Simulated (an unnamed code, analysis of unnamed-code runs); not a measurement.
# AlN (P6_3mc): Si_Al, q = 0, part 2 of 2

How does the lattice of AlN (P6_3mc) respond to Si_Al at charge 0, and which states lie at the filling edge? The model is a cell of 72 host atoms with 1 Al taken out and 1 Si put in.

unnamed code; plane-wave PAW DFT, PBE; relaxation and single points of a defect supercell.

So far: Starting point; Geometry, PBE.

### Step 3. Single point

Level of this step: plane-wave PAW DFT, PBE; single point of a neutral defect supercell on the structure relaxed with PBE; PAW set soft_1 (unnamed code).

The relaxed structure is kept and the sampling changed to a 2×2×2 shifted mesh. This run also reports how far each state near the gap is spread, and the spin density at the nuclei.

The sampling is now a 2×2×2 shifted mesh.

The input, q0_M1.point/input.yaml:

```yaml
crystal:
  checkpoint: "../q0_M1.relax_smeared.run"
  host: checkpoint
basis:
  ecutwfc: 420
  xc_grid: 2
hamiltonian:
  xc: pbe
  pseudopotentials: { kind: paw, paw: { folder: soft_1 } }
kpoints:
  mp_grid: { grid: [2, 2, 2], shift: [0.5, 0.5, 0.5] }
magnetization:
  spin_polarized: true
  initial_magnetization: 1
  spin_locking: { lock_magnetization: hard }
scf:
  occupations: { method: fermi_dirac, width: 0.01 }
  max_iter: 80
output:
  forces: true
  eigenvalues: true
  charged_corrections:
    epsilon: [4.49, 4.49, 4.72]
    static_epsilon: [8.15, 8.15, 9.65]
    defect_position: [0.444444, 0.555556, 0.499618]
  eigenstates: { localisation: true }
  populations: true
  efg: {}
checkpoint:
  read: "../q0_M1.relax_smeared.run"
  write: "../q0_M1.point.run"
  compress: false
  write_wavefunctions: false
  write_every: 100000
```

Launch:

```sh
> dft run input.yaml --threads 4 --pin off --max-ram 7536MiB --backend cpu --events-out ev --progress --plain --runs-dir out
```

Numbers of over 12 decimals in the logs are rounded to 6 here.

The program printed:

```text
[...]
Warning: the atoms were moved onto the symmetric positions of the space group found under crystal.symmetry.tolerance 1.0e-5 (fractional; [...]
Warning: crystal.symmetry: narrowed to the stabiliser of the k-point mesh — unitary ops 6 → 2; [...]
Warning: checkpoint.read: the run can stay near the saved state's solution: 61 site(s) moved relative to the saved geometry (max |Δs| = 5.248e-6 fractional); [...]
crystal.checkpoint: the structure is that of <dir>, a `relax` run, at its step 5: its result, under pbe at a charge of 0 e; 72 atoms read, 0 with a starting moment; crystal.structure_sha256 for this input is
[...]
Crystal: 72 atoms, lattice volume = 766.132 Å³
Basis set: ecut = 420 eV, 14913 PW (Γ), exchange–correlation on 128×128×144 points (8 copies of the dense FFT grid, shifted against one another)
Bands: 217, of which v1, the nominal top of the filled ones, is band 145 counted from 1 (144 counted from 0)
Symmetry: 2 space group operations
k-points: 3 of 8 (time reversal used)
[...]
Starting moments: Σ|m| = 1 μB on 72 of 72 sites; this step starts from the density that it was given
[...]
iter 1 solved again at ethr=4.80e-5 eV; its pass at ethr=3.10e-3 eV (dr2=1.39e-1 eV) is discarded
[...]
SCF iter   8: F=-33368.356245 eV  HF=-33368.356245 eV  |F-HF|=2.62e-8  |Δ(HF+E_count)|=   5.54e-8  Δρ=1.12e-6 (↑1.12e-6 ↓1.09e-6)  dr2=3.67e-8  dr2_m=7.61e-11  M=1.000 μB ∫|m|=1.016 μB  ethr=3.10e-11  ⟨swp⟩=3.0  Hψ=3062  notcnv=0
SCF 1 converged in 8 iterations: F = -33368.356245 eV  dr2 = 3.67e-8
[...]
SCF converged after 8 iterations
Stability checked in part: among states of this total moment the steps that led to this state did not find it unstable. No probe was made; neither looks for a lower state of another moment (fixed_total_moment; see scf.lower_state_search)
Magnetization: 1.0000 μB (145.0000 up, 144.0000 down)
Absolute magnetization: 1.0166 μB (∫|ρ↑−ρ↓|, with the PAW one-centre terms)
[...]
Per-site moments (μB) at R_I (Å): [(0.00184976, 0.782655), (0.00413954, 0.779671), (0.0046163, 0.779671), [... 69 left out ...]
Free energy (F): -33368.356245 eV
[...]
Internal energy: -33368.354536 eV  (E = F + TS)
E sigma→0 (E₀):  -33368.355391 eV
Entropy (-TS):   -0.001709 eV (-0.024 meV/atom)
Fermi energy:    11.791537 (↑ 11.963065, ↓ 9.200529) eV
[...]
--- Forces (eV/Å), atoms counted from 1 ---
  atom   1  Al    -0.02438117     0.00824056     0.09328624
  atom   2  Al    -0.00724489     0.04303853     0.05700107
  [... 6 atoms left out ...]
  atom   9  Al    -0.00818510    -0.01669765     0.12913112
  [... 1 atom left out ...]
  atom  11  N     -0.07899632    -0.01714531    -0.11742236
  [... 1 atom left out ...]
  atom  13  Al     0.02885810     0.02271527     0.05160820
  [... 19 atoms left out ...]
  atom  33  Al    -0.01706993     0.00985533     0.12508747
  atom  34  Si     0.02590976    -0.01495901     0.06322753
  atom  35  N      0.08755019    -0.05054712    -0.12576406
  [... 1 atom left out ...]
  atom  37  Al    -0.04054498     0.02340865     0.03350691
  [... 2 atoms left out ...]
  atom  40  N      0.01331710    -0.00768863     0.05641125
  [... 2 atoms left out ...]
  atom  43  N     -0.02464989     0.07698547    -0.11742236
  [... 1 atom left out ...]
  atom  45  Al    -0.00524295    -0.03634948     0.05160820
  [... 27 atoms left out ...]
  max |Σ_I F_I| component: 6.97e-5 eV/Å
--- PAW observables at the nuclei: V_zz in 10²¹ V/m², potentials from the cell's mean, atoms counted from 1 ---
  [... 16 lines on atoms farther from the defect left out ...]
  atom   9  Al V_zz =    +1.796367   η = 0.0247   by run symmetry: allowed
            electrostatic potential = -1230.832476 V   contact ρ = 10126.476445 e/Å³   contact ρ_s (e/Å³): all electrons +0.096555, valence +0.098394
  [... 2 lines on atoms farther from the defect left out ...]
  atom  11  N  V_zz =    +2.031355   η = 0.0506   by run symmetry: allowed
[...]
atom  13  Al V_zz =    -0.994661   η = 0.9951   by run symmetry: allowed
[...]
atom  33  Al V_zz =    +1.821204   η = 0.0577   by run symmetry: allowed
[...]
atom  34  Si V_zz =    -0.412742   η = 0.8872   by run symmetry: allowed
[...]
atom  35  N  V_zz =    +1.993748   η = 0.0736   by run symmetry: allowed
[...]
atom  37  Al V_zz =    +0.977143   η = 0.9075   by run symmetry: allowed
[...]
atom  40  N  V_zz =    +1.932429   η = 0.0176   by run symmetry: allowed
[...]
atom  43  N  V_zz =    +2.031355   η = 0.0506   by run symmetry: allowed
[...]
atom  45  Al V_zz =    -0.994661   η = 0.9951   by run symmetry: allowed
[...]
--- Band table (eV; the first three rows and the last of 6) ---
[...]
[... further k-points left out ...]
--- Löwdin populations: 72 sites ---
  site symbol       q [e]    m [muB]
     0     Al      1.9342     0.0145
     1     Al      1.9474     0.0333
  [... 6 atoms left out ...]
     8     Al      1.9381     0.0172
  [... 1 atom left out ...]
    10      N      5.9420     0.0132
  [... 1 atom left out ...]
    12     Al      1.9369     0.0172
  [... 19 atoms left out ...]
    32     Al      1.9386     0.0177
    33     Si      2.7055     0.0361
    34      N      5.9408     0.0111
  [... 1 atom left out ...]
    36     Al      1.9374     0.0178
  [... 2 atoms left out ...]
    39      N      5.9494     0.0095
  [... 2 atoms left out ...]
    42      N      5.9420     0.0132
  [... 1 atom left out ...]
    44     Al      1.9369     0.0172
  [... 27 atoms left out ...]
  spilling = 0.007933 (of n_electrons = 289.000000)
```

It took 68 s on 4 threads of Arm Neoverse V2, shared host; peak memory 3.4 GiB; 4.5 min of CPU time.

Under PBE at a 2×2×2 shifted mesh the largest force component on this structure is 0.13 eV/Å, so it isn't at rest in these settings.

States next to the filling edge at the first k-point, on the run's own zero (eigenstates.tsv). The participation number counts the atoms that a state is spread over, of 72; bands count from 0.

```tsv
spin	band	energy (eV)	occupation	participation	largest share on	share
down	138	6.398	1.00	40.9	N15	0.04
down	139	6.416	1.00	39.4	N39	0.06
down	140	6.575	1.00	39.2	N36	0.06
down	141	6.601	1.00	41.3	N23	0.04
down	142	6.657	1.00	36.1	N52	0.04
down	143	6.759	1.00	41.4	N51	0.04
down	144	12.083	0.00	60.8	Si34	0.04
down	145	12.146	0.00	65.7	Si34	0.03
down	146	12.190	0.00	65.1	N11	0.03
down	147	12.466	0.00	62.3	Si34	0.04
down	148	12.488	0.00	63.9	Al10	0.03
up	138	6.389	1.00	40.9	N15	0.04
up	139	6.406	1.00	39.4	N39	0.06
up	140	6.566	1.00	39.2	N36	0.06
up	141	6.590	1.00	41.2	N23	0.04
up	142	6.647	1.00	36.0	N52	0.04
up	143	6.750	1.00	41.5	N51	0.04
up	144	11.994	0.04	59.1	Si34	0.04
up	145	12.073	0.00	64.8	Si34	0.03
up	146	12.122	0.00	64.3	N11	0.03
up	147	12.375	0.00	63.6	Si34	0.03
up	148	12.398	0.00	62.3	Si34	0.03
```

Löwdin populations of the atoms near the centre, and their excess over far atoms of the same element, which can also hold differences between inequivalent host sites (the log counts sites from 0):

```tsv
atom	distance from the centre (Å)	electrons	excess
Si34	0.01	2.706	-
N11	1.78	5.942	-0.070
N35	1.79	5.941	-0.071
N43	1.79	5.942	-0.070
N40	1.80	5.949	-0.063
Al13	3.09	1.937	0.001
Al37	3.09	1.937	0.002
Al45	3.09	1.937	0.001
```

The atoms' spheres hold 0.27 of the 1 μB, none over 0.01 μB.

Isotropic hyperfine couplings from the contact spin densities (Fermi contact term with core polarisation, no dipolar part), the largest:

```tsv
atom	isotope	distance from the centre (Å)	contact spin density (e/Å³)	A (MHz)
Si34	29Si	0.01	0.722	-95.1
Al2	27Al	3.13	0.241	41.6
Al66	27Al	3.14	0.241	41.6
Al10	27Al	3.13	0.181	31.2
Al42	27Al	3.14	0.181	31.2
Al26	27Al	3.13	0.180	31.0
Al58	27Al	3.14	0.180	31.0
N11	14N	1.78	0.630	30.1
N43	14N	1.79	0.630	30.1
Al33	27Al	3.10	0.158	27.3
```

From the caveats of place-levels on the PBE run of this state at a 2×2×2 shifted mesh, each cut to its opening words:

- charge 0 (1 μB): its moments are held at its close (magnetization.spin_locking), by a field of 0.172 eV a Bohr magneton, and its energy and levels are of the state that this [...]

### Step 4. Summary of results

| Quantity | Value |
| --- | --- |
| charge | 0 |
| total moment | 1.00 μB, locked in the input |
| energy gained in the first finished relaxation of this state as set up | 2.35 eV, from the randomly displaced start |
| largest displacement from the ideal sites | 0.11 Å |
| neighbours of Si34 | N 1.79, N 1.79, N 1.79, N 1.80, Al 3.09, Al 3.09, Al 3.09, Al 3.11, Al 3.11, Al 3.11, N 3.12, Al 3.13, Al 3.13, Al 3.13 Å |
| move of Si34 off its site | 0.01 Å |
| states at the filling edge | filled in part |

What this shows: At charge 0 the cell relaxes by 2.35 eV from its start (a figure that depends in part on that start) in its first finished relaxation; after the last one (PBE) atoms stand up to 0.11 Å from the ideal sites. place-levels (PBE) holds charge 0 at 1 μB, and puts (0/−1) at 4.02 eV (with band filling) above the valence top, with a gap of 4.02 eV. The energy fell by 2.347 eV from the randomly displaced start; against the sites as typed, N11 ends farthest off, by 0.11 Å, once the mean shift is taken out. Under PBE at a 2×2×2 shifted mesh, some levels at the filling edge are filled in part, under a smearing of 0.01 eV. Under PBE the spin or a carrier reads as spread out; as far as it is, those hyperfine couplings shrink as the cell grows and aren't those of a centre alone. Limits: PBE makes the gap too small and tends to spread out bound carriers; force components of up to 0.13 eV/Å remain in a run at the final settings.

[Logs are printed without paths, hosts, clocks, repeated set-up lines and the standing remarks that a program may print on its own settings, such as how far it seeks lower states.]

[Hosts, paths, dates, database ids (printed as entryN), source tags and the programs' standing remarks are cut or masked in the printed files.]

[A defect's name tells the site on which it was built; relaxed atoms can leave that site.]

[For some hosts the program warned that the k-mesh of the response run may be too coarse for force constants and the static dielectric constant; such warnings are not shown here.]
